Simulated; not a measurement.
# Charge state +1 of V_Al-V_O in Al2O3 (R-3c)

One charge state (+1) of a complex in Al2O3 (R-3c), run in a cell of 80 host atoms with 1 Al and 1 O taken out.

Method: plane-wave PAW DFT, PBEsol; relaxation and single points of a defect supercell at fixed charge in a uniform background.

### Step 1. Starting point

The cell holds 78 atoms: 31 Al and 47 O. Cell: a = 10.278 Å, b = 10.278 Å, c = 10.278 Å, α = 55.3°, β = 55.3°, γ = 55.3°. It derives from Al2O3 (space group R-3c). Nearest the centre at fractional (0.526, 0.352, 0.449): O17 at 2.13 Å, O46 at 2.19 Å, Al51 at 2.24 Å, O19 at 2.24 Å, O25 at 2.24 Å, Al40 at 2.47 Å, Al52 at 2.69 Å, O15 at 2.75 Å. The cell carries charge +1.

Coordinates:

```xyz
78
Lattice="4.7733 2.7559 8.6752 -4.7733 2.7559 8.6752 0.0000 -5.5117 8.6752" Properties=species:S:1:pos:R:3 pbc="T T T"
Al    0.0000    0.0000    8.4317
Al    0.0000    0.0000    1.9253
Al    0.0000    0.0000    4.5811
O     0.9268   -1.3779    5.4220
O     1.6567    0.1137    7.5908
O    -1.6567   -0.1137    5.4220
O     0.7299    1.4916    5.4220
O    -0.7299   -1.4916    7.5908
O    -0.9268    1.3779    7.5908
Al    0.0000   -2.7559   12.7694
Al    0.0000   -2.7559   15.4252
Al    0.0000   -2.7559    6.2629
Al    0.0000   -2.7559    8.9188
O     0.9268   -4.1338    9.7597
O     1.6567   -2.6422   11.9285
O    -1.6567   -2.8696    9.7597
O     0.7299   -1.2642    9.7597
O    -0.7299   -4.2475   11.9285
O    -0.9268   -1.3779   11.9285
Al   -2.3867    1.3779   12.7694
Al   -2.3867    1.3779   15.4252
Al   -2.3867    1.3779    6.2629
Al   -2.3867    1.3779    8.9188
O    -1.4598    0.0000    9.7597
O    -0.7299    1.4916   11.9285
O    -4.0434    1.2642    9.7597
O    -1.6567    2.8696    9.7597
O    -3.1166   -0.1137   11.9285
O    -3.3135    2.7559   11.9285
Al   -2.3867   -1.3779   17.1070
Al   -2.3867   -1.3779   19.7628
Al   -2.3867   -1.3779   10.6005
Al   -2.3867   -1.3779   13.2564
O    -1.4598   -2.7559   14.0973
O    -0.7299   -1.2642   16.2661
O    -4.0434   -1.4916   14.0973
O    -1.6567    0.1137   14.0973
O    -3.1166   -2.8696   16.2661
O    -3.3135    0.0000   16.2661
Al    2.3867    1.3779   12.7694
Al    2.3867    1.3779   15.4252
Al    2.3867    1.3779    6.2629
Al    2.3867    1.3779    8.9188
O     3.3135    0.0000    9.7597
O     4.0434    1.4916   11.9285
O     0.7299    1.2642    9.7597
O     3.1166    2.8696    9.7597
O     1.4598    2.7559   11.9285
Al    2.3867   -1.3779   17.1070
Al    2.3867   -1.3779   19.7628
Al    2.3867   -1.3779   10.6005
Al    2.3867   -1.3779   13.2564
O     3.3135   -2.7559   14.0973
O     4.0434   -1.2642   16.2661
O     0.7299   -1.4916   14.0973
O     3.1166    0.1137   14.0973
O     1.6567   -2.8696   16.2661
O     1.4598    0.0000   16.2661
Al    0.0000    2.7559   17.1070
Al    0.0000    2.7559   19.7628
Al    0.0000    2.7559   10.6005
Al    0.0000    2.7559   13.2564
O     0.9268    1.3779   14.0973
O     1.6567    2.8696   16.2661
O    -1.6567    2.6422   14.0973
O     0.7299    4.2475   14.0973
O    -0.7299    1.2642   16.2661
O    -0.9268    4.1338   16.2661
Al    0.0000    0.0000   21.4446
Al    0.0000    0.0000   24.1004
Al    0.0000    0.0000   14.9382
Al    0.0000    0.0000   17.5940
O     0.9268   -1.3779   18.4349
O     1.6567    0.1137   20.6037
O    -1.6567   -0.1137   18.4349
O     0.7299    1.4916   18.4349
O    -0.7299   -1.4916   20.6037
O    -0.9268    1.3779   20.6037
```

Known beforehand: the electronic dielectric constant, (3.29, 3.29, 3.26), and the static one, (9.66, 9.66, 11.75), from a response run on this crystal (DFPT, PBEsol) at that run's own cell.

The cell's shortest repeat is 9.5 Å.

### Step 2. Geometry, PBEsol

Each atom starts 0.05 Å or so off its site in a random direction. Forces are taken at one point at (¼, ¼, ¼). The cell holds 1 electron fewer than the neutral one, with a uniform background that keeps it neutral on the whole.

File qp1.relax/input.yaml:

```yaml
crystal:
  lattice:
    - [2.38665266, 1.37793456, 4.33762254]
    - [-2.38665266, 1.37793456, 4.33762254]
    - [0.0, -2.75586912, 4.33762254]
  atoms:
    - { symbol: Al, position: [0.6479532, 0.6479532, 0.6479532] }
    - { symbol: Al, position: [0.8520468, 0.8520468, 0.8520468] }
    - { symbol: Al, position: [0.1479532, 0.1479532, 0.1479532] }
    - { symbol: Al, position: [0.3520468, 0.3520468, 0.3520468] }
    - { symbol: O, position: [0.44416831, 0.05583169, 0.75] }
    - { symbol: O, position: [0.94416831, 0.25, 0.55583169] }
    - { symbol: O, position: [0.05583169, 0.75, 0.44416831] }
    - { symbol: O, position: [0.75, 0.44416831, 0.05583169] }
    - { symbol: O, position: [0.25, 0.55583169, 0.94416831] }
    - { symbol: O, position: [0.55583169, 0.94416831, 0.25] }
  supercell: [2, 2, 2]
  defects: [{ vacancy: 1 }, { vacancy: 48 }]
total_charge: 1
basis:
  ecutwfc: 420
  xc_grid: 2
hamiltonian:
  xc: pbesol
  pseudopotentials: { kind: paw, paw: { folder: soft_1 }, xc_functional: pbe }
kpoints:
  mp_grid: { grid: [1, 1, 1], shift: [0.25, 0.25, 0.25] }
scf:
  occupations: { method: fixed }
  max_iter: 80
output:
  forces: true
  charged_corrections:
    epsilon: [3.29, 3.29, 3.26]
    static_epsilon: [9.66, 9.66, 11.75]
    defect_position: [0.525512, 0.35197, 0.449054]
relax:
  f_tol: 0.02
  max_steps: 80
  random_displacement: { amplitude: 0.05, seed: 3604 }
checkpoint:
  write: "../qp1.relax.run"
  compress: false
  write_wavefunctions: true
  write_every: 100000
```

The run is started by

```console
$ dft run input.yaml --threads 4 --pin off --max-ram 7536MiB --backend cpu --events-out ev --progress --plain --runs-dir out
```

Numbers of over 12 decimals in the logs are rounded to 6 here.

The program printed:

```text
[... repeated set-up lines and file paths are left out, and long positions are rounded to six places ...]
Engine: dft, aarch64-unknown-linux-gnu
Pseudopotentials: kind: paw
Pseudopotential: Al, paw, valence charge 3, recommended cutoff 420 eV (normal), soft_1/Al.paw
Pseudopotential: O, paw, valence charge 6, recommended cutoff 420 eV (normal), soft_1/O.paw
Functional definition: PBEsol
  exchange = pbesol_x
  correlation = pbesol_c
Crystal: 78 atoms, lattice volume = 684.717 Å³
Basis set: ecut = 420 eV, 13355 PW (Γ), exchange–correlation on 144×144×144 points (8 copies of the dense FFT grid, shifted against one another)
Bands: 265, of which v1, the nominal top of the filled ones, is band 187 counted from 1 (186 counted from 0)
Symmetry: 1 space group operations
k-points: 1
Non-local potential: Al, projectors of the file, l = 0: 2, l = 1: 2, l = 2: 1
Non-local potential: O, projectors of the file, l = 0: 2, l = 1: 2, l = 2: 1
PAW form: soft (Blöchl's): semilocal exchange-correlation on the pseudo side does not see the compensation charge
PAW frozen core: Al, regenerated for the run's functional, and the local potential with it (the file was generated under x = pbe(κ = 0.804, μ = 0.219515), c = pbe(β = 0.066725))
PAW frozen core: O, regenerated for the run's functional, and the local potential with it (the file was generated under x = pbe(κ = 0.804, μ = 0.219515), c = pbe(β = 0.066725))
PAW one-centre angular grid: Al, 110 points (default); XC on 64 Gauss nodes
PAW one-centre angular grid: O, 110 points (default); XC on 64 Gauss nodes
Initial density: superposition of atomic densities (chi_scale 0.1, normalization cell, long waves kept (reshape's long-wave potential 0.16 eV rms))
Initial wavefunctions: pseudopotential atomic-orbital guess
Functional: x = pbesol(κ = 0.804, μ = 0.123457), c = pbesol(β = 0.046)
SCF iter   1: F=—  HF=-42767.811518 eV  |F-HF|=—  |Δ(HF+E_count)|=         —  Δρ=1.27e-1  dr2=1.09e2  ethr=3.10e-3  ⟨swp⟩=5.0  Hψ=795  notcnv=0  defer=76
preconditioner: auto → Resta (q_TF=auto, 2.467 Å⁻¹)  ε∞=3.3  [insulator: Δε(μ)=0.147 eV  Ē_g=18.076 eV  n_scr=174 (ndim 8)  ℏωp=27.4 eV  f_vac=0.000  ε∞_Penn≈3.3]
SCF iter   2: F=—  HF=-42744.308076 eV  |F-HF|=—  |Δ(HF+E_count)|=    2.35e1  Δρ=6.83e-2  dr2=2.81e1  ethr=3.10e-3  ⟨swp⟩=3.0  Hψ=468  notcnv=0  defer=76
SCF iter   3: F=—  HF=-42741.784850 eV  |F-HF|=—  |Δ(HF+E_count)|=    2.52e0  Δρ=5.08e-2  dr2=1.75e1  ethr=3.10e-3  ⟨swp⟩=3.0  Hψ=388  notcnv=0  defer=76
SCF iter   4: F=—  HF=-42741.980327 eV  |F-HF|=—  |Δ(HF+E_count)|=   1.95e-1  Δρ=5.71e-2  dr2=2.48e1  ethr=3.10e-3  ⟨swp⟩=3.0  Hψ=365  notcnv=0  defer=76
SCF iter   5: F=—  HF=-42739.395301 eV  |F-HF|=—  |Δ(HF+E_count)|=    2.59e0  Δρ=3.69e-2  dr2=1.14e1  ethr=3.10e-3  ⟨swp⟩=2.0  Hψ=338  notcnv=0  defer=76
SCF iter   6: F=—  HF=-42739.573722 eV  |F-HF|=—  |Δ(HF+E_count)|=   1.78e-1  Δρ=3.49e-2  dr2=1.04e1  ethr=3.05e-3  ⟨swp⟩=2.0  Hψ=277  notcnv=0  defer=74
SCF iter   7: F=—  HF=-42739.545203 eV  |F-HF|=—  |Δ(HF+E_count)|=   2.85e-2  Δρ=4.04e-2  dr2=1.36e1  ethr=2.79e-3  ⟨swp⟩=2.0  Hψ=196  notcnv=0  defer=75
SCF iter   8: F=—  HF=-42739.306050 eV  |F-HF|=—  |Δ(HF+E_count)|=   2.39e-1  Δρ=3.75e-2  dr2=1.15e1  ethr=2.79e-3  ⟨swp⟩=2.0  Hψ=275  notcnv=0  defer=73
SCF iter   9: F=—  HF=-42738.757451 eV  |F-HF|=—  |Δ(HF+E_count)|=   5.49e-1  Δρ=1.92e-2  dr2=3.02e0  ethr=2.79e-3  ⟨swp⟩=2.0  Hψ=193  notcnv=0  defer=73
SCF iter  10: F=—  HF=-42738.871102 eV  |F-HF|=—  |Δ(HF+E_count)|=   1.14e-1  Δρ=2.89e-2  dr2=7.97e0  ethr=8.08e-4  ⟨swp⟩=2.0  Hψ=193  notcnv=0  defer=73  recentre
SCF iter  11: F=—  HF=-42738.773304 eV  |F-HF|=—  |Δ(HF+E_count)|=   9.78e-2  Δρ=2.02e-2  dr2=3.61e0  ethr=8.08e-4  ⟨swp⟩=2.0  Hψ=193  notcnv=0  defer=73
SCF iter  12: F=—  HF=-42738.679242 eV  |F-HF|=—  |Δ(HF+E_count)|=   9.41e-2  Δρ=1.63e-2  dr2=2.17e0  ethr=8.08e-4  ⟨swp⟩=1.0  Hψ=273  notcnv=0  defer=73
SCF iter  13: F=—  HF=-42738.682116 eV  |F-HF|=—  |Δ(HF+E_count)|=   2.87e-3  Δρ=1.44e-2  dr2=1.67e0  ethr=5.80e-4  ⟨swp⟩=2.0  Hψ=193  notcnv=0  defer=73
SCF iter  14: F=—  HF=-42738.641340 eV  |F-HF|=—  |Δ(HF+E_count)|=   4.08e-2  Δρ=1.53e-2  dr2=1.91e0  ethr=4.47e-4  ⟨swp⟩=1.0  Hψ=192  notcnv=0  defer=73
SCF iter  15: F=—  HF=-42738.712799 eV  |F-HF|=—  |Δ(HF+E_count)|=   7.15e-2  Δρ=2.41e-2  dr2=4.98e0  ethr=4.47e-4  ⟨swp⟩=2.0  Hψ=193  notcnv=0  defer=73  recentre
SCF iter  16: F=—  HF=-42738.624425 eV  |F-HF|=—  |Δ(HF+E_count)|=   8.84e-2  Δρ=8.86e-3  dr2=6.24e-1  ethr=4.47e-4  ⟨swp⟩=2.0  Hψ=193  notcnv=0  defer=73
SCF iter  17: F=—  HF=-42738.620691 eV  |F-HF|=—  |Δ(HF+E_count)|=   3.73e-3  Δρ=9.02e-3  dr2=6.31e-1  ethr=1.67e-4  ⟨swp⟩=1.0  Hψ=273  notcnv=0  defer=73
SCF iter  18: F=—  HF=-42738.615209 eV  |F-HF|=—  |Δ(HF+E_count)|=   5.48e-3  Δρ=2.35e-3  dr2=3.90e-2  ethr=1.67e-4  ⟨swp⟩=1.0  Hψ=192  notcnv=0  defer=73
SCF iter  19: F=—  HF=-42738.615215 eV  |F-HF|=—  |Δ(HF+E_count)|=   6.46e-6  Δρ=3.97e-3  dr2=1.22e-1  ethr=1.04e-5  ⟨swp⟩=2.0  Hψ=193  notcnv=0  defer=73
SCF iter  20: F=—  HF=-42738.617324 eV  |F-HF|=—  |Δ(HF+E_count)|=   2.11e-3  Δρ=6.94e-3  dr2=3.92e-1  ethr=1.04e-5  ⟨swp⟩=2.0  Hψ=193  notcnv=0  defer=73  recentre
SCF iter  21: F=—  HF=-42738.614018 eV  |F-HF|=—  |Δ(HF+E_count)|=   3.31e-3  Δρ=1.94e-3  dr2=2.82e-2  ethr=1.04e-5  ⟨swp⟩=2.0  Hψ=193  notcnv=0  defer=73
SCF iter  22: F=—  HF=-42738.613626 eV  |F-HF|=—  |Δ(HF+E_count)|=   3.92e-4  Δρ=5.64e-4  dr2=1.56e-3  ethr=7.55e-6  ⟨swp⟩=1.0  Hψ=192  notcnv=0  defer=73
SCF iter  23: F=—  HF=-42738.615119 eV  |F-HF|=—  |Δ(HF+E_count)|=   1.49e-3  Δρ=4.75e-3  dr2=1.97e-1  ethr=4.17e-7  ⟨swp⟩=2.0  Hψ=335  notcnv=0  defer=73
SCF iter  24: F=—  HF=-42738.614755 eV  |F-HF|=—  |Δ(HF+E_count)|=   3.63e-4  Δρ=6.66e-3  dr2=3.73e-1  ethr=4.17e-7  ⟨swp⟩=2.0  Hψ=334  notcnv=0  defer=73
SCF iter  25: F=—  HF=-42738.613964 eV  |F-HF|=—  |Δ(HF+E_count)|=   7.92e-4  Δρ=2.01e-3  dr2=3.50e-2  ethr=4.17e-7  ⟨swp⟩=1.0  Hψ=192  notcnv=0  defer=73
SCF iter  26: F=—  HF=-42738.613872 eV  |F-HF|=—  |Δ(HF+E_count)|=   9.16e-5  Δρ=1.11e-3  dr2=1.05e-2  ethr=4.17e-7  ⟨swp⟩=1.0  Hψ=192  notcnv=0  defer=73
SCF iter  27: F=—  HF=-42738.613849 eV  |F-HF|=—  |Δ(HF+E_count)|=   2.28e-5  Δρ=4.39e-4  dr2=1.61e-3  ethr=4.17e-7  ⟨swp⟩=1.0  Hψ=192  notcnv=0  defer=73
SCF iter  28: F=—  HF=-42738.613843 eV  |F-HF|=—  |Δ(HF+E_count)|=   6.48e-6  Δρ=1.89e-4  dr2=2.20e-4  ethr=4.17e-7  ⟨swp⟩=1.0  Hψ=192  notcnv=0  defer=73
SCF iter  29: F=—  HF=-42738.613841 eV  |F-HF|=—  |Δ(HF+E_count)|=   2.10e-6  Δρ=2.30e-4  dr2=4.44e-4  ethr=5.88e-8  ⟨swp⟩=1.0  Hψ=192  notcnv=0  defer=73
SCF iter  30: F=—  HF=-42738.613841 eV  |F-HF|=—  |Δ(HF+E_count)|=   7.08e-7  Δρ=2.88e-4  dr2=7.02e-4  ethr=5.88e-8  ⟨swp⟩=1.0  Hψ=192  notcnv=0  defer=73
SCF iter  31: F=—  HF=-42738.613839 eV  |F-HF|=—  |Δ(HF+E_count)|=   1.97e-6  Δρ=1.01e-4  dr2=9.05e-5  ethr=5.88e-8  ⟨swp⟩=1.0  Hψ=192  notcnv=0  defer=73
SCF iter  32: F=-42738.613833 eV  HF=-42738.613839 eV  |F-HF|=5.94e-6  |Δ(HF+E_count)|=   1.76e-7  Δρ=3.08e-5  dr2=6.99e-6  ethr=2.67e-9  ⟨swp⟩=2.0  Hψ=605  notcnv=0
SCF 1 converged in 32 iterations: F = -42738.613833 eV  dr2 = 6.99e-6
  greatest PAW one-centre occupation: 0.863 electrons in one spin orbital (limit 2), on the O atom at site 23 (counted from 0), in its partial waves of l = 0
relax step   1: F+E_penalty+E_count = -42738.61383338 eV  Δ(F+E_penalty+E_count) = +0.000e0 eV  max|allowed force component| = 3.388e0 eV/Å  Δτ_max = 0.0000 Å  (32 SCF iters, dr2 threshold 1.00e-5 eV, accepted)
[... the SCF cycles and remarks between the steps are left out from here to the last step ...]
relax step   2: F+E_penalty+E_count = -42741.51814617 eV  Δ(F+E_penalty+E_count) = -2.904e0 eV  max|allowed force component| = 2.176e0 eV/Å  Δτ_max = 0.1365 Å  (19 SCF iters, dr2 threshold 1.00e-4 eV, accepted)
relax step   3: F+E_penalty+E_count = -42742.92367669 eV  Δ(F+E_penalty+E_count) = -1.406e0 eV  max|allowed force component| = 3.169e-1 eV/Å  Δτ_max = 0.1504 Å  (18 SCF iters, dr2 threshold 1.00e-4 eV, accepted)
relax step   4: F+E_penalty+E_count = -42742.96192046 eV  Δ(F+E_penalty+E_count) = -3.824e-2 eV  max|allowed force component| = 1.483e-1 eV/Å  Δτ_max = 0.0434 Å  (13 SCF iters, dr2 threshold 6.28e-6 eV, accepted)
relax step   5: F+E_penalty+E_count = -42742.97010607 eV  Δ(F+E_penalty+E_count) = -8.186e-3 eV  max|allowed force component| = 4.016e-2 eV/Å  Δτ_max = 0.0130 Å  (13 SCF iters, dr2 threshold 1.37e-6 eV, accepted)
SCF iter   1: F=—  HF=-42742.970657 eV  |F-HF|=—  |Δ(HF+E_count)|=         —  Δρ=1.13e-3  dr2=1.25e-2  ethr=2.28e-5  ⟨swp⟩=4.0  Hψ=332  notcnv=0  defer=76
SCF iter   2: F=—  HF=-42742.997510 eV  |F-HF|=—  |Δ(HF+E_count)|=   2.69e-2  Δρ=1.21e-2  dr2=1.40e0  ethr=3.34e-6  ⟨swp⟩=2.0  Hψ=418  notcnv=0  defer=76  recentre
SCF iter   3: F=—  HF=-42742.971082 eV  |F-HF|=—  |Δ(HF+E_count)|=   2.64e-2  Δρ=1.72e-3  dr2=2.57e-2  ethr=3.34e-6  ⟨swp⟩=2.0  Hψ=337  notcnv=0  defer=76
SCF iter   4: F=—  HF=-42742.970371 eV  |F-HF|=—  |Δ(HF+E_count)|=   7.11e-4  Δρ=2.21e-4  dr2=2.91e-4  ethr=3.34e-6  ⟨swp⟩=1.0  Hψ=192  notcnv=0  defer=73
SCF iter   5: F=—  HF=-42742.970341 eV  |F-HF|=—  |Δ(HF+E_count)|=   3.04e-5  Δρ=4.10e-4  dr2=1.44e-3  ethr=7.78e-8  ⟨swp⟩=2.0  Hψ=337  notcnv=0  defer=73
SCF iter   6: F=—  HF=-42742.970364 eV  |F-HF|=—  |Δ(HF+E_count)|=   2.31e-5  Δρ=5.38e-4  dr2=2.71e-3  ethr=7.78e-8  ⟨swp⟩=2.0  Hψ=336  notcnv=0  defer=73
SCF iter   7: F=—  HF=-42742.970313 eV  |F-HF|=—  |Δ(HF+E_count)|=   5.16e-5  Δρ=2.68e-4  dr2=6.32e-4  ethr=7.78e-8  ⟨swp⟩=2.0  Hψ=198  notcnv=0  defer=73
SCF iter   8: F=—  HF=-42742.970283 eV  |F-HF|=—  |Δ(HF+E_count)|=   2.95e-5  Δρ=4.02e-5  dr2=1.01e-5  ethr=7.78e-8  ⟨swp⟩=1.0  Hψ=192  notcnv=0  defer=73
SCF iter   9: F=—  HF=-42742.970749 eV  |F-HF|=—  |Δ(HF+E_count)|=   4.66e-4  Δρ=5.41e-5  dr2=2.59e-5  ethr=2.71e-9  ⟨swp⟩=2.0  Hψ=336  notcnv=0  defer=73
SCF iter  10: F=—  HF=-42742.970748 eV  |F-HF|=—  |Δ(HF+E_count)|=   8.26e-7  Δρ=1.27e-5  dr2=1.39e-6  ethr=2.71e-9  ⟨swp⟩=1.0  Hψ=192  notcnv=0  defer=73
SCF iter  11: F=—  HF=-42742.970748 eV  |F-HF|=—  |Δ(HF+E_count)|=   1.26e-8  Δρ=8.29e-6  dr2=6.44e-7  ethr=3.72e-10  ⟨swp⟩=2.0  Hψ=193  notcnv=0  defer=73
SCF iter  12: F=-42742.970748 eV  HF=-42742.970748 eV  |F-HF|=3.74e-8  |Δ(HF+E_count)|=   1.02e-8  Δρ=2.58e-6  dr2=5.41e-8  ethr=2.67e-11  ⟨swp⟩=3.0  Hψ=796  notcnv=0
SCF 6 converged in 12 iterations: F = -42742.970748 eV  dr2 = 5.41e-8
relax step   6: F+E_penalty+E_count = -42742.97074787 eV  Δ(F+E_penalty+E_count) = -6.418e-4 eV  max|allowed force component| = 8.544e-3 eV/Å  Δτ_max = 0.0036 Å  (12 SCF iters, accepted)
NSCF: frozen V_eff on 1 k-points
the band table was solved once a step of the walk had ended and its energy, with any forces and stress, was formed, with the checks that follow a solve (1402 applications of the Hamiltonian). They found nothing against the state; [...]
SCF converged after 12 iterations
Free energy (F): -42742.970748 eV
Harris-Foulkes:  -42742.970748 eV  (|F-HF|=3.74e-8)
Internal energy: -42742.970748 eV  (E = F + TS)
E sigma→0 (E₀):  -42742.970748 eV
Fermi energy:    7.255266 eV
--- Per-component energies (eV) ---
  E_band       = 290.611445
  E_kinetic    = 8865.244043
  E_local      = -16163.772200  (includes V_loc(G=0)·N_el)
  E_nonlocal   = 2765.416423
  E_hartree    = 6133.345431
  E_xc         = -4553.410995
  E_vxc        = -5269.692618  (∫ρ·V_xc dr)
  E_paw        = -21560.889965  (= ΣΔE_a)
  E_vpaw       = -2173.312480  (= ΣTr[D̂ρ^β])
  E_aug_tail   = 0.037085  (compensation charges beyond the density's cutoff)
  E_ewald      = -18231.192412
  E_core_change = 2.251843  (= ΣΔE_core)
  E_smearing   = -0.000000  (= −TS)
  E_closure    = 0.000000  (closes the sum)
  E_deformation_potential = 18.050597  (in the stress; not in F)
  Σ components = -42742.970748   (vs F -42742.970748, Δ=0.00e0)
--- Forces (eV/Å), atoms counted from 1 ---
  atom   1  Al    -0.00134703    -0.00284096     0.00633235
  atom   2  Al     0.00075797     0.00131587    -0.00191377
  [... 12 atoms left out ...]
  atom  15  O     -0.00052341     0.00106791    -0.00081610
  [... 1 atom left out ...]
  atom  17  O     -0.00124055    -0.00007607     0.00380306
  [... 1 atom left out ...]
  atom  19  O     -0.00120109     0.00148251     0.00206436
  [... 4 atoms left out ...]
  atom  24  O      0.00000565    -0.00183365     0.00739502
  atom  25  O     -0.00380445     0.00266510     0.00353984
  [... 14 atoms left out ...]
  atom  40  Al    -0.00019238    -0.00078114    -0.00206522
  [... 5 atoms left out ...]
  atom  46  O      0.00097609     0.00252482     0.00576867
  [... 1 atom left out ...]
  atom  48  O     -0.00079928     0.00134152     0.00108292
  [... 2 atoms left out ...]
  atom  51  Al    -0.00561640     0.00207896    -0.00652012
  atom  52  Al    -0.00690518     0.00588116     0.00091050
  [... 26 atoms left out ...]
  max |Σ_I F_I| component: 3.10e-5 eV/Å
--- Charged-cell corrections in eV (Makov–Payne, q = +1.000 e, ε = [9.660, 9.660, 11.750]) ---
  F (periodic)     = -42742.970748  (uncorrected; the corrections below are reported, never added to it)
  E_corr1          = +0.228800  (monopole, q²α_M/2ε̄L, of the cell on which ε is isotropic)
  F Makov-Payne    = -42742.741948  (F + E_corr1; no measured alignment; for a localised charge, not one spread in a band: unchecked)
  no potential alignment in this run, which stands beside a crystal: run the host's input off dft write-host-input, and read the two finished runs by dft place-levels (neither reads a slab, a wire or a sheet, whose cell leaves a vacuum)
--- Band table (eV) ---
  k-point 0: bands = ["-11.9452", "-11.4298", "-11.1375", "-10.9899", [... 257 left out ...] "20.0078", "20.0957", "20.1222", "20.1613"]
--- Relaxed structure (6 steps of the walk, 6 accepted, 0 SCFs on fresh bases) ---
  F+E_penalty+E_count = -42742.97074787 eV   max|allowed force component| = 8.544e-3 eV/Å
  atoms:
    - { symbol: Al, position: [0.330038, 0.329056, 0.329706] }
    - { symbol: Al, position: [0.073923, 0.075462, 0.072582] }
    [... 12 atoms left out ...]
    - { symbol: O, position: [0.477071, 0.130514, 0.765003] }
    [... 1 atom left out ...]
    - { symbol: O, position: [0.373851, 0.208019, 0.532159] }
    [... 1 atom left out ...]
    - { symbol: O, position: [0.260373, 0.478663, 0.638766] }
    [... 4 atoms left out ...]
    - { symbol: O, position: [0.205788, 0.531826, 0.371570] }
    - { symbol: O, position: [0.475796, 0.641819, 0.260462] }
    [... 14 atoms left out ...]
    - { symbol: Al, position: [0.850618, 0.332886, 0.304016] }
    [... 5 atoms left out ...]
    - { symbol: O, position: [0.531823, 0.370826, 0.212631] }
    [... 1 atom left out ...]
    - { symbol: O, position: [0.779528, 0.469127, 0.126335] }
    [... 2 atoms left out ...]
    - { symbol: Al, position: [0.561768, 0.062524, 0.581839] }
    - { symbol: Al, position: [0.680019, 0.166948, 0.693506] }
    [... 26 atoms left out ...]
```

It took 2.2 min on 4 threads of Arm Neoverse N1, shared host; peak memory 1.3 GiB; 8.2 min of CPU time.

The steps of the relaxation:

| step | energy less that of the first step (eV) | largest force component (eV/Å) |
| --- | --- | --- |
| 1 | 0.0000 | 3.3877 |
| 2 | -2.9043 | 2.1758 |
| 3 | -4.3098 | 0.3169 |
| 4 | -4.3481 | 0.1483 |
| 5 | -4.3563 | 0.0402 |
| 6 | -4.3569 | 0.0085 |

The atoms that moved most (Å, from the sites as typed, ahead of the random displacement, the mean shift of all atoms taken out):

| atom | dx | dy | dz | length |
| --- | --- | --- | --- | --- |
| Al40 | 0.083 | 0.205 | 0.135 | 0.259 |
| Al51 | -0.005 | -0.112 | -0.138 | 0.177 |
| O24 | -0.098 | -0.019 | -0.138 | 0.170 |
| Al52 | 0.061 | -0.114 | 0.107 | 0.168 |
| O25 | -0.064 | 0.149 | 0.026 | 0.165 |
| O19 | -0.117 | -0.110 | 0.024 | 0.162 |
| Al1 | 0.003 | -0.004 | 0.146 | 0.146 |
| O17 | 0.060 | -0.069 | -0.096 | 0.132 |

The largest force component ends at 0.0085 eV/Å, within the tolerance of 0.02 eV/Å. The energy fell by 4.36 eV, counted from the randomly displaced start.

The atoms nearest to the centre after the run:

| atom | distance (Å) |
| --- | --- |
| O17 | 2.240 |
| O46 | 2.290 |
| Al51 | 2.356 |
| O25 | 2.392 |
| O19 | 2.394 |
| O15 | 2.649 |
| Al40 | 2.711 |
| Al52 | 2.850 |
| O55 | 2.861 |
| O48 | 2.907 |

(Part 1 of 2 ends here.)

[Logs are printed without paths, hosts, clocks, repeated set-up lines and the standing remarks that a program may print on its own settings, such as how far it seeks lower states.]

[Hosts, paths, dates, database ids (printed as entryN), source tags and the programs' standing remarks are cut or masked in the printed files.]

[A defect's name tells the site on which it was built; relaxed atoms can leave that site.]

[For some hosts the program warned that the k-mesh of the response run may be too coarse for force constants and the static dielectric constant; such warnings are not shown here.]
